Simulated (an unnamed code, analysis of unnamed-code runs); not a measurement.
**Sn_Li (+1) in a 64-atom cell of LiF (Fm-3m)**

How does the lattice of LiF (Fm-3m) respond to Sn_Li at charge +1, and which states lie at the filling edge? The model is a cell of 64 host atoms with 1 Li taken out and 1 Sn put in.

Method: plane-wave PAW DFT, r2SCAN; relaxation and single points of a defect supercell at fixed charge in a uniform background, in the unnamed code.

Most raw output is cut from this account.

### 1. The starting structure

The cell holds 64 atoms: 31 Li, 32 F and 1 Sn. Its edges and angles: a = 7.979 Å, b = 7.979 Å, c = 7.979 Å, α = 90.0°, β = 90.0°, γ = 90.0°. It derives from LiF (space group Fm-3m). Nearest the centre at fractional (0.500, 0.500, 0.500): Sn57 at 0.00 Å, F31 at 1.99 Å, F61 at 1.99 Å, F53 at 1.99 Å, F63 at 1.99 Å, F62 at 1.99 Å, F46 at 1.99 Å, Li12 at 2.82 Å. The cell carries charge +1.

Coordinates:

```xyz
64
Lattice="7.9793 0.0000 0.0000 0.0000 7.9793 0.0000 0.0000 0.0000 7.9793" Properties=species:S:1:pos:R:3 pbc="T T T"
Li    0.0000    0.0000    0.0000
Li    0.0000    1.9948    1.9948
Li    1.9948    0.0000    1.9948
Li    1.9948    1.9948    0.0000
F     0.0000    0.0000    1.9948
F     0.0000    1.9948    0.0000
F     1.9948    0.0000    0.0000
F     1.9948    1.9948    1.9948
Li    0.0000    0.0000    3.9896
Li    0.0000    1.9948    5.9845
Li    1.9948    0.0000    5.9845
Li    1.9948    1.9948    3.9896
F     0.0000    0.0000    5.9845
F     0.0000    1.9948    3.9896
F     1.9948    0.0000    3.9896
F     1.9948    1.9948    5.9845
Li    0.0000    3.9896    0.0000
Li    0.0000    5.9845    1.9948
Li    1.9948    3.9896    1.9948
Li    1.9948    5.9845    0.0000
F     0.0000    3.9896    1.9948
F     0.0000    5.9845    0.0000
F     1.9948    3.9896    0.0000
F     1.9948    5.9845    1.9948
Li    0.0000    3.9896    3.9896
Li    0.0000    5.9845    5.9845
Li    1.9948    3.9896    5.9845
Li    1.9948    5.9845    3.9896
F     0.0000    3.9896    5.9845
F     0.0000    5.9845    3.9896
F     1.9948    3.9896    3.9896
F     1.9948    5.9845    5.9845
Li    3.9896    0.0000    0.0000
Li    3.9896    1.9948    1.9948
Li    5.9845    0.0000    1.9948
Li    5.9845    1.9948    0.0000
F     3.9896    0.0000    1.9948
F     3.9896    1.9948    0.0000
F     5.9845    0.0000    0.0000
F     5.9845    1.9948    1.9948
Li    3.9896    0.0000    3.9896
Li    3.9896    1.9948    5.9845
Li    5.9845    0.0000    5.9845
Li    5.9845    1.9948    3.9896
F     3.9896    0.0000    5.9845
F     3.9896    1.9948    3.9896
F     5.9845    0.0000    3.9896
F     5.9845    1.9948    5.9845
Li    3.9896    3.9896    0.0000
Li    3.9896    5.9845    1.9948
Li    5.9845    3.9896    1.9948
Li    5.9845    5.9845    0.0000
F     3.9896    3.9896    1.9948
F     3.9896    5.9845    0.0000
F     5.9845    3.9896    0.0000
F     5.9845    5.9845    1.9948
Sn    3.9896    3.9896    3.9896
Li    3.9896    5.9845    5.9845
Li    5.9845    3.9896    5.9845
Li    5.9845    5.9845    3.9896
F     3.9896    3.9896    5.9845
F     3.9896    5.9845    3.9896
F     5.9845    3.9896    3.9896
F     5.9845    5.9845    5.9845
```

The host's dielectric constants go in as inputs: 2.09 for the electrons alone, 9.00 with the ions, computed on the host (DFPT, PBEsol, on the r2SCAN cell), and a cell off the functional's own equilibrium shifts the ionic part.

The cell's shortest repeat is 8.0 Å.

### 2. Relaxing the atoms, r2SCAN

Each atom starts 0.05 Å or so off its site in a random direction: a symmetric start keeps its symmetry, and would miss off-centre moves and Jahn–Teller distortions. Forces are taken at the zone centre alone. The cell holds 1 electron fewer than the neutral one, with a uniform background that keeps it neutral on the whole.

qp1.relax_smeared/input.yaml reads:

```yaml
crystal:
  lattice:
    - [3.98963446, 0.0, 0.0]
    - [0.0, 3.98963446, 0.0]
    - [0.0, 0.0, 3.98963446]
  atoms:
    - { symbol: Li, position: [0.0, 0.0, 0.0] }
    - { symbol: Li, position: [0.0, 0.5, 0.5] }
    - { symbol: Li, position: [0.5, 0.0, 0.5] }
    - { symbol: Li, position: [0.5, 0.5, 0.0] }
    - { symbol: F, position: [0.0, 0.0, 0.5] }
    - { symbol: F, position: [0.0, 0.5, 0.0] }
    - { symbol: F, position: [0.5, 0.0, 0.0] }
    - { symbol: F, position: [0.5, 0.5, 0.5] }
  supercell: [2, 2, 2]
  defects: [{ substitution: { at: 56, symbol: Sn } }]
total_charge: 1
basis:
  ecutwfc: 500
  xc_grid: 2
hamiltonian:
  xc: r2scan
kpoints:
  mp_grid: { grid: [1, 1, 1] }
scf:
  occupations: { method: fermi_dirac, width: 0.01 }
  max_iter: 60
output:
  forces: true
  charged_corrections: { epsilon: 2.09, static_epsilon: 9.0 }
relax:
  f_tol: 0.01
  max_steps: 80
  random_displacement: { amplitude: 0.05, seed: 4718 }
checkpoint:
  write: "../qp1.relax_smeared.run"
  compress: false
  write_wavefunctions: true
  write_every: 100000
```

The run is started by

```bash
> dft run input.yaml --threads 4 --pin off --max-ram 14131MiB --backend cpu --events-out ev --progress --plain --runs-dir out
```

Elapsed: 44 s, on 4 threads of Arm Neoverse V2, shared host; peak memory 0.9 GiB; 2.7 min of CPU time.

Relaxation path:

```tsv
step	energy less that of the first step (eV)	largest force component (eV/Å)
1	0.0000	6.2470
2	-4.1645	1.7646
3	-5.2103	0.0607
4	-5.2103	0.0612
5	-5.2159	0.2272
6	-5.2566	0.1401
7	-5.2615	0.0245
8	-5.2617	0.0017
```

The atoms that moved most (Å, from the sites as typed, ahead of the random displacement, the mean shift of all atoms taken out):

```tsv
atom	dx	dy	dz	length
F61	0.132	-0.138	0.339	0.389
F62	0.132	0.338	-0.138	0.388
F31	-0.330	-0.134	-0.135	0.381
Li58	0.029	0.144	0.144	0.206
Li27	-0.141	-0.030	0.145	0.205
Li28	-0.142	0.144	-0.031	0.204
Sn57	-0.111	0.117	0.117	0.199
Li42	0.031	-0.086	0.163	0.187
```

The largest force component ends at 0.0017 eV/Å, within the tolerance of 0.01 eV/Å. The energy fell by 5.26 eV, counted from the randomly displaced start.

Neighbours of Sn57 at the end:

```tsv
atom	distance (Å)
F53	2.214
F46	2.214
F63	2.215
F31	2.242
F62	2.244
F61	2.244
Li58	2.863
Li27	2.865
Li28	2.866
```

### 3. Levels and charges at this geometry

This run also reports how far each state near the gap is spread.

qp1.point/input.yaml reads:

```yaml
crystal:
  checkpoint: "../qp1.relax_smeared.run"
  host: checkpoint
total_charge: 1
basis:
  ecutwfc: 500
  xc_grid: 2
hamiltonian:
  xc: r2scan
kpoints:
  mp_grid: { grid: [1, 1, 1] }
scf:
  occupations: { method: fermi_dirac, width: 0.01 }
  max_iter: 60
output:
  forces: true
  eigenvalues: true
  charged_corrections:
    epsilon: 2.09
    static_epsilon: 9.0
    defect_position: [0.5, 0.5, 0.5]
  eigenstates: { localisation: true }
  populations: true
  band_densities: [{ bands: [v1, v1] }, { bands: [c1, c1] }]
  write_density: true
  write_potential: true
  volumetric_format: npy
checkpoint:
  read: "../qp1.relax_smeared.run"
  write: "../qp1.point.run"
  compress: false
  write_wavefunctions: false
  write_every: 100000
```

Elapsed: 4 s, on 4 threads; peak memory 0.84 GiB.

States next to the filling edge at the first k-point, on the run's own zero (eigenstates.tsv). The participation number counts the atoms that a state is spread over, of 64; bands count from 0.

```tsv
spin	band	energy (eV)	occupation	participation	largest share on	share
both	159	1.067	2.00	8.8	F6	0.20
both	160	1.068	2.00	10.4	F14	0.14
both	161	1.229	2.00	28.7	F8	0.05
both	162	1.266	2.00	25.6	F47	0.07
both	163	1.267	2.00	25.3	F37	0.08
both	164	4.867	2.00	5.1	Sn57	0.38
both	165	10.056	0.00	6.6	Sn57	0.34
both	166	10.201	0.00	6.8	Sn57	0.34
both	167	10.213	0.00	6.8	Sn57	0.34
both	168	12.055	0.00	59.5	Li26	0.02
both	169	13.136	0.00	44.1	F32	0.05
```

Under r2SCAN at the zone centre alone, the highest filled state is spread over 5 of 64 atoms, and the lowest empty one, 5.19 eV above it, is spread over 7 of 64 atoms.

Löwdin populations of the atoms near the centre, and their excess over far atoms of the same element, which can also hold differences between inequivalent host sites (the log counts sites from 0):

```tsv
atom	distance from the centre (Å)	electrons	excess
Sn57	0.20	12.855	-
F46	2.08	7.643	-0.097
F53	2.08	7.643	-0.097
F63	2.10	7.643	-0.097
F31	2.33	7.660	-0.080
F61	2.34	7.660	-0.080
F62	2.35	7.660	-0.080
Li34	2.94	2.206	0.003
```

Smooth density of the highest filled band in the ac plane at fractional y = 0.500, through the centre, with atoms of Li and F and Sn within 0.45 Å of it.

Values in Å⁻³, 12 rows by 16 columns, each cell a mean:
```
 0.00  0.00  0.00  0.00  0.00  0.00  0.00  0.00  0.01  0.01  0.00  0.00  0.00  0.00  0.00  0.00
 0.00  0.00  0.00  0.00  0.00  0.00  0.00  0.02  0.13  0.04  0.00  0.00  0.00  0.00  0.00  0.00
 0.00  0.00  0.00  0.00  0.00  0.00  0.00  0.09  0.46  0.05  0.00  0.00  0.00  0.00  0.00  0.00
 0.00  0.00  0.00  0.00  0.00  0.01  0.02  0.02  0.06  0.01  0.00  0.00  0.00  0.00  0.00  0.00
 0.00  0.00  0.00  0.00  0.00  0.04  0.12  0.12  0.10  0.08  0.02  0.00  0.00  0.00  0.00  0.00
 0.00  0.01  0.05  0.17  0.18  0.03  0.12 -0.13 -0.11  0.10  0.02  0.16  0.14  0.05  0.01  0.00
 0.00  0.02  0.10  0.17  0.18  0.02  0.10  0.07  0.06  0.07  0.01  0.09  0.08  0.06  0.01  0.00
 0.00  0.00  0.01  0.00  0.00  0.01  0.02  0.03  0.03  0.01  0.00  0.00  0.00  0.00  0.00  0.00
 0.01  0.00  0.00  0.00  0.00  0.00  0.00  0.10  0.27  0.02  0.00  0.00  0.00  0.00  0.00  0.00
 0.00  0.00  0.00  0.00  0.00  0.00  0.00  0.02  0.14  0.02  0.00  0.00  0.00  0.00  0.00  0.00
 0.00  0.00  0.00  0.00  0.00  0.00  0.00  0.01  0.02  0.01  0.00  0.00  0.00  0.00  0.00  0.00
 0.00  0.00  0.00  0.00  0.00  0.00  0.00  0.00  0.00  0.00  0.00  0.01  0.01  0.00  0.00  0.00
```
Columns run along a (8.0 Å), rows up along c (8.0 Å). Atoms in or near the plane, at fractional coordinates: Li at (0.00, 0.00), Li at (0.23, 0.24), F at (0.00, 0.24), F at (0.25, 0.00), Li at (0.99, 0.50), Li at (0.23, 0.77), F at (0.00, 0.75), F at (0.21, 0.48), Li at (0.50, 0.01), Li at (0.76, 0.24), F at (0.51, 0.24), F at (0.76, 0.00), Sn at (0.49, 0.51), Li at (0.76, 0.77) and more.

Smooth density of the lowest empty band in the ac plane at fractional y = 0.500, through the centre, with atoms of Li and F and Sn within 0.45 Å of it.

Ten steps, logarithmic in the rise over the least value, from '0' (0.00 Å⁻³) to '9' (0.34 Å⁻³), each cell a mean:
```
0000000000010000010000
0000000000000000000000
0000000000101100000000
0000110001552110000000
0001221211783100000001
0000013442352000000002
0000135665300111111000
0000135676511221111100
0000014676413431012210
0001442565654643523320
1103883234676756965420
1101462002478866954320
0011200024678862521210
0001100124567753100100
0000000011343443100000
0000000001797122100000
1000000100586101010000
0000000112462000010000
0000000112442100000000
0000000012332100000000
0000010001110000000000
0000011000010000000000
```
Columns run along a (8.0 Å), rows up along c (8.0 Å). Atoms in or near the plane, at fractional coordinates: Li at (0.00, 0.00), Li at (0.23, 0.24), F at (0.00, 0.24), F at (0.25, 0.00), Li at (0.99, 0.50), Li at (0.23, 0.77), F at (0.00, 0.75), F at (0.21, 0.48), Li at (0.50, 0.01), Li at (0.76, 0.24), F at (0.51, 0.24), F at (0.76, 0.00), Sn at (0.49, 0.51), Li at (0.76, 0.77) and more.

Valence density in the ac plane at fractional y = 0.500, through the centre, with atoms of Li and F and Sn within 0.45 Å of it. It is the smooth field of the valence electrons, not physical close to the nuclei.

Values in units of 1e0 e/Å³, 12 rows by 16 columns, each cell a mean:
```
2.0 0.2 0.5 3.1 4.4 1.0 0.1 0.8 1.3 0.2 0.3 2.3 4.6 1.3 0.2 1.1
0.7 0.3 0.1 0.4 0.4 0.1 0.2 1.2 3.2 1.2 0.2 0.2 0.6 0.2 0.2 0.5
8.0 1.6 0.4 4.5 3.6 0.2 0.3 3.3 9.2 3.2 0.3 1.7 5.9 1.0 0.7 5.5
4.4 1.0 0.1 0.8 0.6 0.1 0.2 0.6 1.2 0.5 0.1 0.3 0.9 0.2 0.4 3.1
0.3 0.1 0.2 0.3 0.2 0.2 0.5 1.6 1.6 0.5 0.2 0.3 0.5 0.2 0.1 0.2
3.6 0.4 2.0 5.9 2.3 0.4 1.8 8.9 8.8 1.7 0.5 3.2 7.6 2.4 0.3 3.2
1.6 0.3 2.4 7.0 2.7 0.4 0.9 3.6 3.5 0.8 0.4 2.6 6.1 1.9 0.2 1.4
0.5 0.2 0.2 0.5 0.3 0.1 0.2 0.5 0.6 0.3 0.1 0.2 0.3 0.2 0.1 0.4
6.8 1.3 0.3 3.0 2.2 0.1 0.4 3.5 6.9 1.8 0.2 1.1 3.8 0.7 0.7 5.0
5.5 1.1 0.3 2.7 2.0 0.1 0.4 3.3 6.5 1.7 0.2 1.0 3.4 0.6 0.6 4.1
0.4 0.2 0.2 0.6 0.7 0.2 0.1 0.3 0.5 0.2 0.1 0.5 0.8 0.3 0.1 0.3
4.3 0.4 0.7 5.5 8.0 1.6 0.2 2.8 4.8 0.4 0.5 4.4 8.9 2.4 0.2 2.4
```
Columns run along a (8.0 Å), rows up along c (8.0 Å). Atoms in or near the plane, at fractional coordinates: Li at (0.00, 0.00), Li at (0.23, 0.24), F at (0.00, 0.24), F at (0.25, 0.00), Li at (0.99, 0.50), Li at (0.23, 0.77), F at (0.00, 0.75), F at (0.21, 0.48), Li at (0.50, 0.01), Li at (0.76, 0.24), F at (0.51, 0.24), F at (0.76, 0.00), Sn at (0.49, 0.51), Li at (0.76, 0.77) and more.

### 4. One more run at this charge

The first relaxation is repeated from another random start, with a change in its input.

qp1.try0/input.yaml reads:

```yaml
crystal:
  lattice:
    - [3.98963446, 0.0, 0.0]
    - [0.0, 3.98963446, 0.0]
    - [0.0, 0.0, 3.98963446]
  atoms:
    - { symbol: Li, position: [0.0, 0.0, 0.0] }
    - { symbol: Li, position: [0.0, 0.5, 0.5] }
    - { symbol: Li, position: [0.5, 0.0, 0.5] }
    - { symbol: Li, position: [0.5, 0.5, 0.0] }
    - { symbol: F, position: [0.0, 0.0, 0.5] }
    - { symbol: F, position: [0.0, 0.5, 0.0] }
    - { symbol: F, position: [0.5, 0.0, 0.0] }
    - { symbol: F, position: [0.5, 0.5, 0.5] }
  supercell: [2, 2, 2]
  defects: [{ substitution: { at: 56, symbol: Sn } }]
total_charge: 1
basis:
  ecutwfc: 500
  xc_grid: 2
hamiltonian:
  xc: r2scan
kpoints:
  mp_grid: { grid: [1, 1, 1] }
scf:
  occupations: { method: cold, width: 0.1 }
  max_iter: 60
output:
  forces: true
  charged_corrections:
    epsilon: 2.09
    static_epsilon: 9.0
    defect_position: [0.5, 0.5, 0.5]
relax:
  f_tol: 0.01
  max_steps: 40
  random_displacement: { amplitude: 0.05, seed: 4818 }
```

Elapsed: 70 s, on 4 threads; peak memory 0.87 GiB; 4.4 min of CPU time.

What was changed: wide smearing. The energy stays within 0.1 meV, so this change doesn't matter here.

From the caveats of place-levels on the r2SCAN run of this state at the zone centre alone, each cut to its opening words:

- charge +1: its only k-point is the zone centre, where a defect's energies can be off by tenths of an eV or more
- charge +1: its alignment with the host at atomic sites is doubtful: the mean over the far sites moves by -0.0576 eV from their farther parts to their nearer, more than [...]
- charge +1: the far atoms show a dipole or second moment of the defect's charge, for which the correction takes or leaves out 0.063 eV: further moments aren't read, and [...]

### 5. What came out

- charge: +1
- total moment: none, the run has no spin polarisation
- energy gained in the first finished relaxation of this state as set up: 5.26 eV, from the randomly displaced start
- largest displacement from the ideal sites: 0.39 Å
- neighbours of Sn57: F 2.21, F 2.21, F 2.21, F 2.24, F 2.24, F 2.24 Å
- correction by place-levels, image charge and alignment (r2SCAN): 0.93 eV
- move of Sn57 off its site: 0.20 Å
- highest filled state at the first k-point: spread over 5 of 64 atoms
- lowest empty state at the first k-point: 5.19 eV above it, spread over 7 of 64 atoms

In words: At charge +1 the cell relaxes by 5.26 eV from its start (a figure that depends in part on that start) in its first finished relaxation; after the last one (r2SCAN) atoms stand up to 0.39 Å from the ideal sites; at the first k-point the highest filled state is spread over 5 of 64 atoms and the lowest empty one lies 5.19 eV above it. place-levels (r2SCAN) holds charge +1 at 0 μB, and puts (+2/+1) at 3.39 eV above the valence top, with a gap of 10.33 eV. The energy fell by 5.262 eV from the randomly displaced start; against the sites as typed, F61 ends farthest off, by 0.39 Å, once the mean shift is taken out. Against a neutral run at the same places, place-levels reads the difference in charge as narrow (1.06 Å where it is widest against the cell, wide from 1.38 Å); the carrier so read can be that of either run. Keep in mind: sampling at the zone centre alone can move energies of charged and open-shell states by tenths of an eV or more in cells of this size; the images are only 8.0 Å apart; r2SCAN makes the gap too small and tends to spread out bound carriers; spin–orbit coupling, which can matter with heavy atoms, is left out.

[Logs are printed without paths, hosts, clocks, repeated set-up lines and the standing remarks that a program may print on its own settings, such as how far it seeks lower states.]

[Hosts, paths, dates, database ids (printed as entryN), source tags and the programs' standing remarks are cut or masked in the printed files.]

[A defect's name tells the site on which it was built; relaxed atoms can leave that site.]

[For some hosts the program warned that the k-mesh of the response run may be too coarse for force constants and the static dielectric constant; such warnings are not shown here.]
